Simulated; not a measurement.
# Simulated XPS, UPS and emission spectra of PtSe2, part 3 of 4

Wanted: projected DOS of PtSe2, weighted into photoemission and X-ray emission spectra, at several levels of theory.

What experiments report for this system:
- Band energy, bulk type-II Dirac point on Gamma-A at kz = 0.37 c*, against Fermi level: -1.48 eV (ARPES; single crystal cleaved in situ; 20 K). “Experimental evidence of type-II Dirac fermions in PtSe2”, 2017, arxiv:1703.04242.

DFT, PBE, plane-wave PAW, default files, scalar-relativistic (the session's first sound run).

So far. Step 2 (Self-consistent run, DOS and bands): The DOS rests on a finite mesh, so a small value at the Fermi level is uncertain. At the Fermi level the DOS is 0.39 states/eV a cell, and on the broadened curves Se 4p holds 65 % of the total there.

The database entry behind the starting cell has ideal inner coordinates that were not refined, so it need not match the best structure at ambient conditions.

**5. With r²SCAN**

This step: DFT, r2SCAN, plane-wave PAW, default files, scalar-relativistic.

The run is repeated with r²SCAN on the same cell, to see how much the levels hang on the functional.

input.yaml

```yaml
crystal:
  lattice:
    - [3.724, 0.0, 0.0]
    - [-1.862, 3.2250786037, 0.0]
    - [0.0, 0.0, 5.062]
  atoms:
    - { symbol: Pt, position: [0.0, 0.0, 0.0] }
    - { symbol: Se, position: [0.6666666667, 0.3333333333, 0.75] }
    - { symbol: Se, position: [0.3333333333, 0.6666666667, 0.25] }
kpoints:
  mp_grid: { grid: [12, 12, 6] }
  band_path:
    path:
      - [[0.0, 0.0, 0.0], [0.5, 0.0, 0.0], [0.333333, 0.333333, 0.0], [0.0, 0.0, 0.0], [0.0, 0.0, 0.5], [0.5, 0.0, 0.5], [0.333333, 0.333333, 0.5], [0.0, 0.0, 0.5]]
      - [[0.5, 0.0, 0.5], [0.5, 0.0, 0.0]]
      - [[0.333333, 0.333333, 0.5], [0.333333, 0.333333, 0.0]]
    npoints: 10
scf:
  occupations: { method: fermi_dirac, width: 0.02 }
  n_extra_bands: 10
hamiltonian:
  xc: r2scan
  pseudopotentials: { kind: paw }
output:
  forces: true
  stress: true
  dos:
    projected: true
    de: 0.05
    e_range: [-28, 12]
    nscf_kmesh: { grid: [18, 18, 10] }
  fatbands: true
```

Launch:

```bash
> dft run input.yaml --threads 2 --pin off --max-ram 4096MiB --backend cpu --events-out ev --progress --plain --runs-dir out
```

Numbers of over 12 decimals in the logs are rounded to 6 here.

Output:

```text
[...]
Crystal: 3 atoms, lattice volume = 60.796 Å³
Basis set: ecut = 500 eV, 1543 PW (Γ), exchange–correlation on 120×120×160 points (64 copies of the dense FFT grid, shifted against one another)
Bands: 35, of which v1, the nominal top of the filled ones, is band 25 counted from 1 (24 counted from 0)
Symmetry: 12 space group operations
[...]
k-points: 100 of 864
[...]
SCF iter   1: F=—  HF=-23494.305840 eV  |F-HF|=—  |Δ(HF+E_count)|=         —  Δρ=6.45e-3  dr2=1.09e-2  dr2_τ=5.63e-2  ethr=1.77e-3  ⟨swp⟩=6.1  Hψ=14831  notcnv=0  defer=4
[...]
SCF iter   6: F=-23494.341190 eV  HF=-23494.341190 eV  |F-HF|=1.84e-8  |Δ(HF+E_count)|=   3.39e-7  Δρ=8.46e-6  dr2=5.15e-8  dr2_τ=2.49e-9  ethr=2.00e-10  ⟨swp⟩=7.5  Hψ=17551  notcnv=0
SCF 1 converged in 6 iterations: F = -23494.341190 eV  dr2 = 5.15e-8
[...]
SCF converged after 6 iterations
Free energy (F): -23494.341190 eV
[...]
Internal energy: -23494.340458 eV  (E = F + TS)
E sigma→0 (E₀):  -23494.340824 eV
Entropy (-TS):   -0.000732 eV (-0.244 meV/atom)
Fermi energy:    13.257578 eV
[...]
--- Forces (eV/Å), atoms counted from 1 ---
  atom   1  Pt    -0.00000000     0.00000000     0.00000000
  atom   2  Se     0.00000000    -0.00000000    -0.35442976
  atom   3  Se    -0.00000000     0.00000000     0.35442976
  max |Σ_I F_I| component: 2.31e-18 eV/Å
--- Stress (GPa, compression-positive) ---
        4.860260      -0.000000      -0.000000
       -0.000000       4.860260       0.000000
        0.000000       0.000000       4.996385
  P = ⅓ Tr σ = 4.9056 GPa (49.056 kbar)
--- Band table (eV; the first three rows and the last of 100) ---
  k-point 0: bands = [... 21 lower, 10.3495, 11.9331, 11.9331, 13.4964, 14.6569, 14.6569, 17.1570, 17.9153, ... 6 higher]
  k-point 1: bands = [... 21 lower, 10.3343, 11.8086, 11.8086, 12.8953, 14.8710, 14.8710, 17.3769, 18.4996, ... 6 higher]
  k-point 2: bands = [... 21 lower, 10.2438, 11.5889, 11.5889, 11.8377, 15.2984, 15.2984, 17.9596, 19.4842, ... 6 higher]
  k-point 99: bands = [... 21 lower, 8.7665, 9.1647, 10.4007, 10.4007, 15.2237, 15.2237, 20.0421, 21.0151, ... 6 higher]
```

Wall time 38 s (2 threads of Arm Neoverse V2, shared host); peak memory 0.73 GiB.

Numbers from this step:

```
free energy                                    : -23494.3412 eV
energy at zero smearing                        : -23494.3408 eV
smearing term TS                               : 7.32e-4 eV
Fermi energy                                   : 13.26 eV
pressure                                       : 4.906 GPa
share of occupied states in no projected shell : 0.0089 of the occupied states in the window
DOS at the Fermi level                         : 0.216 states/eV/cell
```

Electronic bands along the path, in eV, zero at the Fermi level; # counts the bands kept:

```csv
point,#6,#7,#8,#9,#10,#11,#12,#13
Γ,-2.88,-1.29,-1.29,0.27,1.43,1.43,3.93,4.69
halfway,-3.79,-2.41,-2.08,-1.44,1.29,1.78,5.06,6.84
M,-3.90,-3.83,-3.79,-3.22,0.67,2.35,4.98,6.24
halfway,-3.93,-3.55,-3.13,-2.00,0.37,1.07,4.63,6.96
K,-4.16,-2.95,-2.10,-2.10,0.02,0.02,4.27,7.94
halfway,-3.85,-2.81,-2.55,-0.65,0.67,1.60,5.34,6.91
Γ,-2.88,-1.29,-1.29,0.27,1.43,1.43,3.93,4.69
halfway,-2.92,-1.53,-1.53,-0.88,1.86,1.86,4.41,5.78
A,-3.13,-1.88,-1.74,-1.74,2.29,2.29,5.14,6.71
halfway,-3.65,-1.79,-1.74,-1.51,0.55,1.14,4.69,6.43
L,-3.88,-3.56,-3.12,-1.57,0.96,1.57,4.79,5.09
halfway,-3.94,-3.93,-2.76,-2.40,1.41,1.99,5.50,6.17
H,-4.46,-4.06,-2.83,-2.83,2.00,2.00,6.82,7.79
halfway,-3.72,-2.08,-1.78,-1.71,0.21,1.37,5.60,6.49
A,-3.13,-1.88,-1.74,-1.74,2.29,2.29,5.14,6.71
jump to L,-3.88,-3.56,-3.12,-1.57,0.96,1.57,4.79,5.09
halfway,-3.90,-3.63,-3.49,-2.44,1.39,1.62,4.24,5.52
M,-3.90,-3.83,-3.79,-3.22,0.67,2.35,4.98,6.24
jump to H,-4.46,-4.06,-2.83,-2.83,2.00,2.00,6.82,7.79
halfway,-4.17,-3.64,-2.54,-2.54,1.00,1.00,5.43,7.96
K,-4.16,-2.95,-2.10,-2.10,0.02,0.02,4.27,7.94
```

Of the projections kept (Pt s, Pt d, Se s, Se p, not projected), the largest for each band there; the rest of the weight can lie on other orbitals:

```csv
point,#6,#7,#8,#9,#10,#11,#12,#13
Γ,Pt d 0.65,Se p 0.97,Se p 0.97,Se p 0.98,Se p 0.69,Se p 0.69,not projected 0.99,Pt s 0.56
M,Pt d 1.00,Se p 0.97,Pt d 0.94,Pt d 0.56,Se p 0.53,Se p 0.73,Pt s 0.35,not projected 1.00
K,Pt d 0.98,Se p 0.96,Se p 0.59,Se p 0.59,Se p 0.49,Se p 0.49,Pt s 0.46,not projected 0.81
Γ,Pt d 0.65,Se p 0.97,Se p 0.97,Se p 0.98,Se p 0.69,Se p 0.69,not projected 0.99,Pt s 0.56
A,Se p 0.94,Se p 0.36,Se p 0.99,Se p 0.99,Se p 0.71,Se p 0.71,not projected 1.00,Pt s 0.47
L,Pt d 0.91,Pt d 0.76,Se p 0.96,Se p 0.94,Se p 0.67,Se p 0.53,Pt s 0.48,not projected 0.98
```

The DOS has structure finer than the step of the table below, so its rows give means over 1 eV, whole bins alone (the curve runs from -17.9 to 9.97 eV). Peaks (eV: height): total -14.3: 4.77, -6.6: 4.90, -4.8: 4.83, -3.8: 7.62; Se 4p -6.6: 2.13, -6.0: 1.87, -2.1: 2.08, 1.5: 2.08; Pt 5d -6.6: 2.61, -4.8: 3.05, -3.8: 6.03, 1.5: 0.814; Pt 6s -7.3: 0.336, -6.0: 0.187, -3.8: 0.308, 4.9: 0.808; Se 4s -14.3: 4.15.

* holds the states left over by the projection beside any projected weight of its own. The DOS by E, zero at the Fermi level; means over each step; values in states/eV/cell:

```
E (eV)    total   Se 4p    Pt 5d    Pt 6s    Se 4s   Pt 6p*
   -17   7.1e-4  6.5e-6        0   2.5e-4   4.6e-4        0
   -16    0.466  0.0198  0.00376    0.123    0.318   5.6e-4
   -15     1.42  0.0557   0.0751    0.126     1.16  0.00333
   -14     2.11  0.0423    0.184   0.0162     1.86  0.00425
   -13  0.00348  1.9e-5   4.5e-5   1.2e-6  0.00338   8.0e-6
   -12        0       0        0        0        0        0
   -11        0       0        0        0        0        0
   -10        0       0        0        0        0        0
    -9        0       0        0        0        0        0
    -8    0.479   0.273    0.116   0.0747   0.0116  0.00400
    -7     2.99    1.48     1.30    0.138   0.0512   0.0224
    -6     2.73    1.21     1.31   0.0875   0.0958   0.0250
    -5     3.40    1.12     2.09   0.0550    0.101   0.0338
    -4     2.76   0.634     1.96   0.0957   0.0505   0.0258
    -3     2.31    1.27    0.918   0.0341   0.0440   0.0408
    -2     2.39    1.68    0.600   0.0134   0.0411   0.0533
    -1    0.802   0.632    0.128  0.00511   0.0166   0.0203
     0    0.664   0.404    0.205  0.00283   0.0357   0.0166
     1     2.14    1.36    0.629   0.0152   0.0592   0.0747
     2     1.33   0.913    0.351  0.00553   0.0192   0.0357
     3        0       0        0        0        0        0
     4    0.171  0.0387  0.00291   0.0609  0.00492   0.0636
     5     1.53   0.339   0.0238    0.467   0.0377    0.662
     6     1.31   0.165   0.0118    0.275   0.0381    0.815
     7     1.16  0.0413  0.00562   0.0739   0.0103     1.03
     8     1.96  0.0441  0.00864   0.0614  0.00889     1.84
     9     2.13  0.0531  0.00891   0.0660  0.00734     1.99
```

This run's widths, added to any smearing of the DOS itself: Gaussian 0.15 eV, Lorentzian 0.1 eV plus 0.08 an eV of depth. The intensity by binding energy, zero at the Fermi level; values in % of the maximum within 13 eV:

| binding energy (eV) | 100 eV | 1486.7 eV | 9251.7 eV |
| --- | --- | --- | --- |
| -1 | 1.04 | 1.23 | 1.23 |
| 0 | 2.42 | 3.48 | 3.08 |
| 1 | 9.68 | 14.7 | 12.4 |
| 2 | 32.8 | 45.5 | 38.9 |
| 3 | 46.8 | 54.7 | 50.6 |
| 4 | 80.9 | 80.5 | 80.1 |
| 5 | 81.6 | 85.3 | 84.0 |
| 6 | 56.9 | 63.7 | 62.4 |
| 7 | 46.3 | 53.5 | 51.3 |
| 8 | 11.7 | 14.4 | 14.7 |
| 9 | 3.66 | 4.30 | 4.89 |
| 10 | 2.33 | 2.71 | 3.69 |
| 11 | 2.18 | 2.56 | 4.23 |
| 12 | 3.00 | 3.56 | 6.88 |
| 13 | 6.85 | 8.16 | 17.2 |
| 14 | 23.7 | 28.3 | 61.4 |
| 15 | 20.1 | 24.4 | 54.0 |
| 16 | 8.35 | 10.4 | 23.6 |
| 17 | 3.10 | 3.82 | 8.46 |

Maxima picked by a test of local sharpness, so broad peaks and shoulders can be missing; peaks within 0.45 eV of a curve's cut are left out. Valence peaks, by row:

```
photon energy (eV)  binding energy (eV)  height (% of the maximum within 13 eV)  main shell  its share (%)
               100                14.35                                   28.16       Se 4s           81.9
               100                 6.45                                   67.03       Pt 5d          90.75
               100                 4.85                                   85.35       Pt 5d          93.41
               100                  3.8                                     100       Pt 5d          95.32
              1487                 14.4                                   33.68       Se 4s          84.48
              1487                 6.45                                    74.3       Pt 5d          74.17
              1487                  4.9                                   88.24       Pt 5d          81.36
              1487                  3.8                                     100       Pt 5d          86.36
              1487                 2.95                                      55       Pt 5d          68.26
              1487                 2.25                                   50.94       Pt 5d           56.9
              9252                 14.4                                   73.45       Se 4s          91.93
              9252                 6.45                                   71.05       Pt 5d          77.65
              9252                  4.9                                    86.9       Pt 5d          82.71
              9252                  3.8                                     100       Pt 5d          86.46
```

Spectra as before, but with a recipe of its own (widths, and in some runs the light), which changes peak heights and what is resolved: Gaussian 0.15 eV, Lorentzian 0.1 eV plus 0.08 times the binding energy, linear light, analyser at 10°, Fermi edge at 20 K; some photon energies differ too.

Side by side:

| quantity | this run | base run | difference |
| --- | --- | --- | --- |
| DOS at the Fermi level (states/eV/cell) | 0.216 | 0.3934 | -0.177 |

**6. Another volume**

This step: DFT, PBE, plane-wave PAW, default files, scalar-relativistic.

A changed volume shows how band widths and levels follow the bond length.

The cell differs from the one that the last finished run ended in (a 3.724 → 3.773 Å, b 3.724 → 3.773 Å, c 5.062 → 5.129 Å).

input.yaml, as its differences from that of step 5:

```diff
@@ -2,5 +2,5 @@
   lattice:
-    - [3.724, 0.0, 0.0]
-    - [-1.862, 3.2250786037, 0.0]
-    - [0.0, 0.0, 5.062]
+    - [3.7730056198, 0.0, 0.0]
+    - [-1.8865028099, 3.2675187154, 0.0]
+    - [0.0, 0.0, 5.1286129021]
   atoms:
@@ -21,3 +21,3 @@
 hamiltonian:
-  xc: r2scan
+  xc: pbe
   pseudopotentials: { kind: paw }
```

Output:

```text
[...]
Crystal: 3 atoms, lattice volume = 63.227 Å³
Basis set: ecut = 420 eV, 1253 PW (Γ), exchange–correlation on 54×54×72 points (8 copies of the dense FFT grid, shifted against one another)
Bands: 35, of which v1, the nominal top of the filled ones, is band 25 counted from 1 (24 counted from 0)
Symmetry: 12 space group operations
[...]
k-points: 100 of 864
[...]
SCF iter   1: F=—  HF=-23462.322039 eV  |F-HF|=—  |Δ(HF+E_count)|=         —  Δρ=2.91e-3  dr2=4.55e-3  ethr=1.77e-3  ⟨swp⟩=6.0  Hψ=14547  notcnv=0  defer=3
[...]
SCF iter   6: F=-23462.323374 eV  HF=-23462.323374 eV  |F-HF|=5.95e-9  |Δ(HF+E_count)|=   1.05e-8  Δρ=2.77e-6  dr2=2.77e-9  ethr=2.00e-10  ⟨swp⟩=8.0  Hψ=14991  notcnv=0
SCF 1 converged in 6 iterations: F = -23462.323374 eV  dr2 = 2.77e-9
[...]
SCF converged after 6 iterations
Free energy (F): -23462.323374 eV
[...]
Internal energy: -23462.322270 eV  (E = F + TS)
E sigma→0 (E₀):  -23462.322822 eV
Entropy (-TS):   -0.001105 eV (-0.368 meV/atom)
Fermi energy:    12.580576 eV
[...]
--- Forces (eV/Å), atoms counted from 1 ---
  atom   1  Pt    -0.00000000     0.00000000     0.00000000
  atom   2  Se    -0.00000000    -0.00000000    -0.09108586
  atom   3  Se     0.00000000     0.00000000     0.09108586
  max |Σ_I F_I| component: 2.10e-30 eV/Å
--- Stress (GPa, compression-positive) ---
        2.130132       0.000000      -0.000000
       -0.000000       2.130132       0.000000
       -0.000000       0.000000       2.012654
  P = ⅓ Tr σ = 2.0910 GPa (20.910 kbar)
--- Band table (eV; the first three rows and the last of 100) ---
  k-point 0: bands = [... 21 lower, 10.0521, 11.4970, 11.4970, 12.9121, 13.9256, 13.9256, 16.2316, 16.4688, ... 6 higher]
  k-point 1: bands = [... 21 lower, 10.0337, 11.3811, 11.3811, 12.2801, 14.1204, 14.1204, 16.4431, 17.0896, ... 6 higher]
  k-point 2: bands = [... 21 lower, 9.9230, 11.1771, 11.1771, 11.2346, 14.5055, 14.5055, 16.9838, 18.1096, ... 6 higher]
  k-point 99: bands = [... 21 lower, 8.5593, 9.0430, 10.1307, 10.1307, 14.4327, 14.4327, 18.8208, 19.7751, ... 6 higher]
```

Run time: 21 s. Hardware: 2 threads; peak memory 0.56 GiB.

This step gave:

| Item | Value |
| --- | --- |
| free energy | -23462.3234 eV |
| energy at zero smearing | -23462.3228 eV |
| smearing term TS | 0.001105 eV |
| Fermi energy | 12.58 eV |
| pressure | 2.091 GPa |
| share of occupied states in no projected shell | 0.0088 of the occupied states in the window |
| DOS at the Fermi level | 0.3976 states/eV/cell |

Electronic bands along the path, in eV, zero at the Fermi level; # counts the bands kept:

```csv
point,#6,#7,#8,#9,#10,#11,#12,#13
Γ,-2.51,-1.07,-1.07,0.35,1.36,1.36,3.67,3.91
halfway,-3.35,-2.06,-1.78,-1.28,1.22,1.68,4.77,6.16
M,-3.41,-3.37,-3.30,-2.92,0.61,2.19,4.64,5.80
halfway,-3.42,-3.15,-2.73,-1.74,0.33,0.99,4.32,6.65
K,-3.62,-2.60,-1.79,-1.79,-0.01,-0.01,4.00,7.54
halfway,-3.37,-2.46,-2.18,-0.50,0.61,1.49,4.98,6.53
Γ,-2.51,-1.07,-1.07,0.35,1.36,1.36,3.67,3.91
halfway,-2.56,-1.29,-1.29,-0.83,1.75,1.75,4.13,5.05
A,-2.84,-1.77,-1.48,-1.48,2.14,2.14,4.79,6.04
halfway,-3.25,-1.54,-1.46,-1.33,0.51,1.10,4.33,6.01
L,-3.38,-3.11,-2.75,-1.36,0.93,1.38,4.40,4.83
halfway,-3.44,-3.43,-2.38,-2.10,1.35,1.81,5.04,5.82
H,-4.00,-3.52,-2.43,-2.43,1.87,1.87,6.26,7.21
halfway,-3.26,-1.79,-1.54,-1.47,0.17,1.31,5.11,6.12
A,-2.84,-1.77,-1.48,-1.48,2.14,2.14,4.79,6.04
jump to L,-3.38,-3.11,-2.75,-1.36,0.93,1.38,4.40,4.83
halfway,-3.38,-3.16,-3.09,-2.21,1.28,1.53,3.89,5.24
M,-3.41,-3.37,-3.30,-2.92,0.61,2.19,4.64,5.80
jump to H,-4.00,-3.52,-2.43,-2.43,1.87,1.87,6.26,7.21
halfway,-3.64,-3.21,-2.19,-2.19,0.92,0.92,5.05,7.55
K,-3.62,-2.60,-1.79,-1.79,-0.01,-0.01,4.00,7.54
```

Of the projections kept (Pt s, Pt d, Se s, Se p, not projected), the largest for each band there; the rest of the weight can lie on other orbitals:

```
point         #6         #7         #8         #9        #10        #11                 #12                 #13
    Γ  Pt d 0.66  Se p 0.97  Se p 0.97  Se p 0.98  Se p 0.69  Se p 0.69  not projected 0.99           Pt s 0.57
    M  Se p 0.97  Pt d 1.00  Pt d 0.95  Pt d 0.60  Se p 0.54  Se p 0.73           Pt s 0.36  not projected 1.00
    K  Pt d 0.98  Se p 0.96  Se p 0.57  Se p 0.57  Se p 0.50  Se p 0.50           Pt s 0.47  not projected 0.82
    Γ  Pt d 0.66  Se p 0.97  Se p 0.97  Se p 0.98  Se p 0.69  Se p 0.69  not projected 0.99           Pt s 0.57
    A  Se p 0.95  Pt d 0.37  Se p 0.99  Se p 0.99  Se p 0.71  Se p 0.71  not projected 1.00           Pt s 0.48
    L  Pt d 1.00  Pt d 0.80  Se p 0.96  Se p 0.94  Se p 0.67  Se p 0.54           Pt s 0.48  not projected 0.98
```

The two runs compared:

| quantity | this run | base run | difference |
| --- | --- | --- | --- |
| DOS at the Fermi level (states/eV/cell) | 0.3976 | 0.3934 | 0.00420 |

Of the bands kept, 3 cross the Fermi level on this path.

(Continued in part 4 of 4.)

[Logs are printed without paths, hosts, clocks, repeated set-up lines and the standing remarks that a program may print on its own settings, such as how far it seeks lower states.]

[Hosts, paths, dates, database ids (printed as entryN), source tags and the programs' standing remarks are cut or masked in the printed files.]

[Maps of the electrostatic potential energy from the program leave out the sawtooth potential of an applied field or a dipole correction, so their vacuum need not be flat; work functions include it.]

[Peak lists hold at most the 14 tallest peaks of each spectrum; further lines can be left out.]
